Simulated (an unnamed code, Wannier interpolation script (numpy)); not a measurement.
# CuPd: cost and accuracy of the Hall conductivities, part 2 of 2

Cheaper and tighter settings are run for CuPd. Which results move, and what do they cost?

unnamed code; PBE, plane waves, spinors with spin–orbit coupling; Wannier interpolation.

So far, spin Hall conductivity: step 4 (Berry-phase sums) 872; step 7 (sums over the zone) 794.

## Step 8: Self-consistent run, the unnamed code

Level of this step: PBE plane-wave DFT on spinors with spin-orbit coupling, PAW potentials (unnamed code).

The chain is run anew with the self-consistent mesh, the Wannier mesh and the top of the frozen window raised together, so their effects aren't told apart.

The input, input.yaml:

```yaml
crystal:
  lattice:
    - [1.3545766024, 0.7820651661, 4.2189548006]
    - [-1.3545766024, 0.7820651661, 4.2189548006]
    - [0.0, -1.5641303321, 4.2189548006]
  atoms:
    - { symbol: Cu, position: [0.0, 0.0, 0.0] }
    - { symbol: Pd, position: [0.5, 0.5, 0.5] }
kpoints:
  mp_grid: { grid: [11, 11, 11] }
  band_path:
    path:
      - [0.0, 0.0, 0.0]
      - [0.5, 0.5, 0.5]
      - [0.8104254543, 0.1895745457, 0.5]
      - [0.5, -0.1895745457, 0.1895745457]
      - [0.5, 0.0, 0.0]
      - [0.0, 0.0, 0.0]
    npoints: 15
scf:
  occupations: { method: fermi_dirac, width: 0.05 }
  n_extra_bands: 17
  max_iter: 120
hamiltonian:
  xc: pbe
magnetization:
  noncollinear: true
  spin_orbit: true
output:
  write_bands: true
  eigenvalues: true
checkpoint:
  write: ck
```

Started as:

```bash
dft run input.yaml --threads 4 --pin off --max-ram 9216MiB --backend cpu --events-out ev --progress --plain --runs-dir out
```

Numbers of over 12 decimals in the logs are rounded to 6 here.

Log:

```text
[...]
Crystal: 2 atoms, lattice volume = 26.817 Å³
Basis set: ecut = 420 eV, 537 PW (Γ), FFT grids on a1−a3, a2−a3, a3
Bands: 54, of which v1, the nominal top of the filled ones, is band 37 counted from 1 (36 counted from 0)
Symmetry: 12 space group operations + 12 with time reversal
[...]
k-points: 146 of 1331
[...]
k-point 0: bands = [... 33 lower, 16.6654, 17.6290, 17.6290, 17.7922, 17.7922, 18.7771, 18.7771, 24.6491, ... 13 higher]
  k-point 1: bands = [... 33 lower, 16.6802, 16.9068, 16.9068, 17.6520, 17.6520, 19.8155, 19.8155, 24.7532, ... 13 higher]
  k-point 2: bands = [... 33 lower, 16.4765, 16.8151, 16.8151, 17.4815, 17.4815, 21.2749, 21.2749, 25.1791, ... 13 higher]
  k-point 145: bands = [... 33 lower, 16.3784, 16.5458, 16.5458, 17.1190, 17.1190, 17.3859, 17.3859, 31.8839, ... 13 higher]
[key lines of the parts left out:]
SCF converged after 11 iterations
Magnetization: |M| = 0.0000 μB,  M = (+0.0000, +0.0000, +0.0000) μB
Free energy (F): -13600.635940 eV
Fermi energy:    18.120105 eV
```

The job ended after 8.7 s (4 threads of Intel Xeon Platinum 8488C (Sapphire Rapids), shared host; peak memory 0.72 GiB).

Numbers from this step:

```
Fermi energy : 18.12 eV
```

The run, held to time reversal, converged; its Fermi energy lies at 18.12 eV on this program's zero.

Against the run before, the free energy moves by 5.4 meV an atom.

## Step 9: Wannier functions

The Wannier step is made anew for this run.

Trial orbitals: Cu 4s, Cu 4p, Cu 3d, Pd 5s, Pd 5p and Pd 4d (36 spinor functions). The windows are counted from the Fermi energy of the run before: outer to 44.1 eV above it, frozen to 4.0 eV.

input.yaml, the sections that differ from step 8:

```yaml
kpoints:
  mp_grid: { grid: [11, 11, 11] }
checkpoint:
  read: ck
output:
  wannier:
    kmesh: [7, 7, 7]
    projections:
      - { species: Cu, l: s, shell: 4 }
      - { species: Cu, l: p, shell: 4 }
      - { species: Cu, l: d, shell: 3 }
      - { species: Pd, l: s, shell: 5 }
      - { species: Pd, l: p, shell: 5 }
      - { species: Pd, l: d, shell: 4 }
    seedname: w
    disentanglement: { window: [9.96, 62.2], frozen_window: [9.96, 22.12] }
# crystal, scf, hamiltonian, magnetization: as in step 8
```

Log:

```text
[...]
Crystal: 2 atoms, lattice volume = 26.817 Å³
Basis set: ecut = 420 eV, 537 PW (Γ), FFT grids on a1−a3, a2−a3, a3
Bands: 54, of which v1, the nominal top of the filled ones, is band 37 counted from 1 (36 counted from 0)
Symmetry: 12 space group operations + 12 with time reversal
[...]
k-points: 146 of 1331
[...]
k-point 0: bands = [... 33 lower, 16.6654, 17.6290, 17.6290, 17.7922, 17.7922, 18.7771, 18.7771, 24.6491, ... 13 higher]
  k-point 1: bands = [... 33 lower, 16.6802, 16.9068, 16.9068, 17.6520, 17.6520, 19.8155, 19.8155, 24.7532, ... 13 higher]
  k-point 2: bands = [... 33 lower, 16.4765, 16.8151, 16.8151, 17.4815, 17.4815, 21.2749, 21.2749, 25.1791, ... 13 higher]
  k-point 145: bands = [... 33 lower, 16.3784, 16.5458, 16.5458, 17.1190, 17.1190, 17.3859, 17.3859, 31.8839, ... 13 higher]
[key lines of the parts left out:]
SCF converged after 3 iterations
Magnetization: |M| = 0.0000 μB,  M = (+0.0000, +0.0000, +0.0000) μB
Free energy (F): -13600.635940 eV
Fermi energy:    18.120110 eV
```

Wall time 39 s (4 threads); peak memory 2.1 GiB.

The run wrote the overlaps, projections and energies for the next step.

## Step 10: Sums over the zone

The script again builds its own model from the overlaps and sums it.

The input, berry.in:

```
seed = w
model = projections
fermi_energy = 18.12010
temperature = 300
threads = 4
electrons = 21
meshes = 14 14 14  35 35 35  56 56 56
reduce_mesh = true
outer_window = 9.96 60.38
frozen_window = 9.96 22.12
subspace_iterations = 15
spread_steps = 150
start = atomic
l_leaves_out = 2 5  # p shells of the metals
broadening = 0.1
bands_file = bands.tsv
path = 0 0 0  0.5 0.5 0.5  0.81042545 0.18957455 0.5  0.5 -0.18957455 0.18957455  0.5 0 -0  0 0 0
check_window = 1.5
```

Started as:

```bash
python berry.py berry.in
```

Log:

```text
Wannier interpolation of Berry-phase quantities

 bands 86, functions 36, k-points 343 (7 7 7), neighbours 8
 states in the outer window: 60 to 68; frozen: 22 to 24
 subspace: Omega_I = 23.6876 A^2 after 15 iterations; least singular value of the projections 4.43e-02; spread descent 51 steps; share on the trial orbitals 0.9929
 total spread 38.4020 A^2
   n      centre (A)                     spread (A^2)
   1    0.0000    0.0000    0.0000     1.3565
   2    0.0000    0.0000    0.0000     1.3565
   3    0.0000    0.0000    0.0000     1.6743
   4    0.0000    0.0000    0.0000     1.6743
   5    0.0000    0.0000    0.0000     1.5988
   6    0.0000    0.0000    0.0000     1.5988
[...]
sums are averaged over 24 operations of the point group (12 with time reversal)
 Fermi level of the model for 21 electrons at 300 K: 18.1630 eV (+43 meV from the typed one)

 bands on the path within 1.5 eV of the Fermi level: miss against the run's own, r.m.s. 2.8 meV, largest 20 meV (752 levels)
 model ready after 57 s

 anomalous Hall conductivity at the Fermi level (S/cm)
   mesh            T = 0: yz          zx          xy    |  T: yz          zx          xy       seconds   points summed
   14   14   14          0.0         0.0         0.0  |         0.0         0.0         0.0       2.6      2744
   35   35   35          0.0         0.0         0.0  |         0.0         0.0         0.0       6.3      6517
   56   56   56          0.0         0.0         0.0  |         0.0         0.0         0.0      19.4     22295
 mesh 14 14 14: spin Hall z:xy x:yz y:zx     624.0     522.4     505.6; orbital      68.5      66.3     278.1; Nernst   0.000   0.000   0.000
 mesh 35 35 35: spin Hall z:xy x:yz y:zx     885.5     539.0     522.9; orbital      22.9    -101.0     284.0; Nernst   0.000   0.000   0.000
 mesh 56 56 56: spin Hall z:xy x:yz y:zx     786.9     495.8     479.9; orbital      52.0     -85.2     281.6; Nernst   0.000   0.000   0.000
 largest part removed by the averaging on the shifted mesh 14 14 14 (noise of model and mesh): ahc 0, shc 37, ohc 188

 at the Fermi level, T = 300 K: states below 21.008, density of states 1.002 /eV a cell
[...]
plasma energies xx yy zz (eV):    6.873    6.873    5.772
[...]
spin Hall conductivity ((hbar/e) S/cm); rows current, columns field
   x       -18.0        0.0        0.0
             0.0       18.0      495.8
             0.0     -479.9        0.0
   y         0.0       18.0     -495.8
            18.0        0.0        0.0
           479.9        0.0        0.0
   z         0.0      786.9        0.0
          -786.9        0.0        0.0
             0.0        0.0        0.0
 orbital (atom-centred) Hall conductivity ((hbar/e) S/cm); rows current, columns field
   x         2.7        0.0        0.0
             0.0       -2.7      -85.2
             0.0     -281.6        0.0
   y         0.0       -2.7       85.2
            -2.7        0.0        0.0
           281.6        0.0        0.0
   z         0.0       52.0        0.0
           -52.0        0.0        0.0
             0.0        0.0        0.0
[...]
done after 85 s
```

Wall time 85 s (4 threads); peak memory 1.5 GiB.

Counting electrons on the dense mesh moves the Fermi energy by +43 meV from the typed one; the mesh and smearing of the self-consistent run and the miss of the model all enter. All sums of the script use the moved value.

The model follows the run's bands within 1.5 eV of the Fermi energy to 2.8 meV r.m.s. and 20 meV at worst, inside the 50 and 400 meV that were set as limits.

On the meshes from coarse to fine the spin Hall component z:xy at 300 K reads 624, 886 and 787 (hbar/e) S/cm. The last step changes it by about 13 %, so the sum is not converged.

## Step 11: Trends

```
                                run  spin Hall conductivity ((hbar/e) S/cm)  miss along the path near the Fermi energy, r.m.s. (eV)  core-minutes
   420 eV, SCF 7×7×7, Wannier 5×5×5                                     872                                                  0.0155           5.3
   420 eV, SCF 9×9×9, Wannier 6×6×6                                     794                                                 0.00428           6.7
420 eV, SCF 11×11×11, Wannier 7×7×7                                     787                                                 0.00275           8.9
```

The runs together, line z:xy. Spin Hall conductivity, z:xy against shift of the Fermi energy, zero at the neutral filling; values in (hbar/e) S/cm:

```
shift of the Fermi energy (eV)  420 eV, SCF 7×7×7, Wannier 5×5×5  420 eV, SCF 9×9×9, Wannier 6×6×6  420 eV, SCF 11×11×11, Wannier 7×7×7
                         -1.50                               464                               366                                  448
                         -1.40                               673                               633                                  636
                         -1.30                               905                               800                                  838
                         -1.20                               838                               960                                  910
                         -1.10                               600                               728                                  668
                         -1.00                               393                               562                                  455
                         -0.90                               362                               362                                  392
                         -0.80                               797                               734                                  838
                         -0.65                              1252                              1279                                 1298
                         -0.55                              1349                              1339                                 1369
                         -0.45                              1099                              1137                                 1086
                         -0.35                              1002                              1019                                  998
                         -0.25                              1043                               899                                  921
                         -0.15                               926                               888                                  853
                         -0.05                               901                               825                                  821
                          0.00                               872                               794                                  787
                          0.05                               818                               767                                  752
                          0.15                               662                               652                                  639
                          0.25                               476                               464                                  457
                          0.35                               360                               354                                  352
                          0.45                               296                               289                                  288
                          0.55                               251                               246                                  244
                          0.65                               217                               213                                  211
                          0.80                               180                               176                                  176
                          0.90                               161                               157                                  156
                          1.00                               145                               141                                  141
                          1.10                               132                               128                                  127
                          1.20                               121                               116                                  116
                          1.30                               111                               107                                  106
                          1.40                               102                              98.3                                 97.7
                          1.50                              95.6                              92.1                                 91.8
```

## Step 12: Outcome

* spin Hall conductivity z:xy, 420 eV, SCF 7×7×7, Wannier 5×5×5: 872 (hbar/e) S/cm, in doubt
* spin Hall conductivity z:xy, 420 eV, SCF 9×9×9, Wannier 6×6×6: 794 (hbar/e) S/cm
* spin Hall conductivity z:xy, 420 eV, SCF 11×11×11, Wannier 7×7×7: 787 (hbar/e) S/cm, in doubt

What this shows: From the first to the last of the runs compared the spin Hall conductivity goes from 872 to 787 (hbar/e) S/cm, at 1.7 times the cost; the last two runs differ by about 7, less than the last mesh step of their own sums (99), so at the Fermi energy no effect of these settings is shown. In doubt for 420 eV, SCF 7×7×7, Wannier 5×5×5: the spin Hall value (not converged in the mesh). In doubt for 420 eV, SCF 11×11×11, Wannier 7×7×7: the spin Hall value (not converged in the mesh). The key l_leaves_out is set in some of the runs alone, so the orbital Hall values in their logs rest on different operators. Only the intrinsic part is computed; wherever there are carriers, scattering adds side-jump and skew parts of either sign. The cell comes from a database of computed structures and need not be a phase that has been made.

[Logs and program files are shortened in this print: banners, set-up blocks, solver, clock and traceback lines can be left out without a mark of their own.]

[Logs are printed without paths, hosts, clocks, repeated set-up lines and the standing remarks that a program may print on its own settings, such as how far it seeks lower states.]

[Hosts, paths, dates, database ids (printed as entryN), source tags and the programs' standing remarks are cut or masked in the printed files.]

[Where a cell is said to come from a database of computed structures, the database is the Materials Project.]

[Lattice constants of own cells that a recipe calls measured were typed without a cited source.]
